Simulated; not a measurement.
## HfO2 (Fm-3m): optical mode 4 T2g to A1g single part against strain, fitted and tested on a withheld row

System: HfO2 (Fm-3m), 2 O and 1 Hf in the cell. From the study “HfO2 (Fm-3m) under biaxial strain in the (111) plane”.

Method: DFT LDA, scalar-relativistic, plane waves, PAW; PAW set soft_1. Settings shared by all rows: cutoff 420 eV. These are harmonic frequencies at zero temperature: anharmonic shifts, linewidths and thermal expansion are left out. Spin-orbit coupling is left out, which can matter for the heavy elements here. The PAW files were made for PBE; the program adapts parts of them to the functional of the run, but their partial waves stay those of PBE, an approximation that was not tested in this session. Only the zone centre was solved, so an instability at another wavevector cannot show here.

Without the LO-TO term; optical modes are counted from below at rest and tracked from member to member by their patterns, and modes that stay within 0.3 cm⁻¹ of each other stand once; the edges not held and the atoms are relaxed in each cell.

The table, with one value held back:

| strain (%) | optical mode 4 T2g to A1g single part (cm⁻¹) |
| --- | --- |
| -4 | 611.65 |
| -3 | 608.10 |
| -2 | 604.30 |
| -1 | ? |
| 0 | 596.47 |
| 1 | 592.68 |
| 2 | 589.13 |
| 3 | 585.91 |
| 4 | 583.04 |

**Question.** What optical mode 4 T2g to A1g single part should the row at strain = -1 % hold? Fit a suitable law to the other rows.

**Law.** A mode that keeps its pattern shifts smoothly with strain, linearly at first; a cubic holds the slope and its change. In symbols, ω = c0 + c1 x + c2 x² + c3 x³, x in %, with optical mode 4 T2g to A1g single part in cm⁻¹.

**Fit.** Least squares on 8 rows gives c0 = 596.488, c1 = -3.8633, c2 = 0.054534 and c3 = 0.017992.

```csv
strain (%),computed,fit,computed − fit
-4,611.65,611.662,-0.012
-3,608.10,608.083,0.017
-2,604.30,604.289,0.011
0,596.47,596.488,-0.018
1,592.68,592.697,-0.017
2,589.13,589.123,0.007
3,585.91,585.875,0.035
4,583.04,583.059,-0.019
```

At zero strain the mode shifts by -3.86 cm⁻¹, or -0.648 %, for each percent of strain.

**Prediction.** At strain = -1 % the law predicts 600.388 cm⁻¹. The computed value is 600.42 cm⁻¹, 0.032 above the prediction (under 0.1 % of it). The row lies between fitted rows, so this is an interpolation. The miss is 1.7 times the rms residual of the fit, 0.019.

Wall times in the study that this comes from, which may hold more runs than are used here (LDA, HfO2, 3 atoms, cutoff 420 eV), all on 8 threads of Arm Neoverse N1, shared host:

| run | k-mesh | runs | wall time |
| --- | --- | --- | --- |
| cell relaxation | 6×6×6 | 1 | 2.2 s |
| cell relaxation | 8×8×8 | 10 | 1.7 to 7.7 s each |
| DFPT phonons | 8×8×8 | 9 | 11 to 28 s each |

[Logs are printed without paths, hosts, clocks, repeated set-up lines and the standing remarks that a program may print on its own settings, such as how far it seeks lower states.]

[Hosts, paths, dates, database ids (printed as entryN), source tags and the programs' standing remarks are cut or masked in the printed files.]
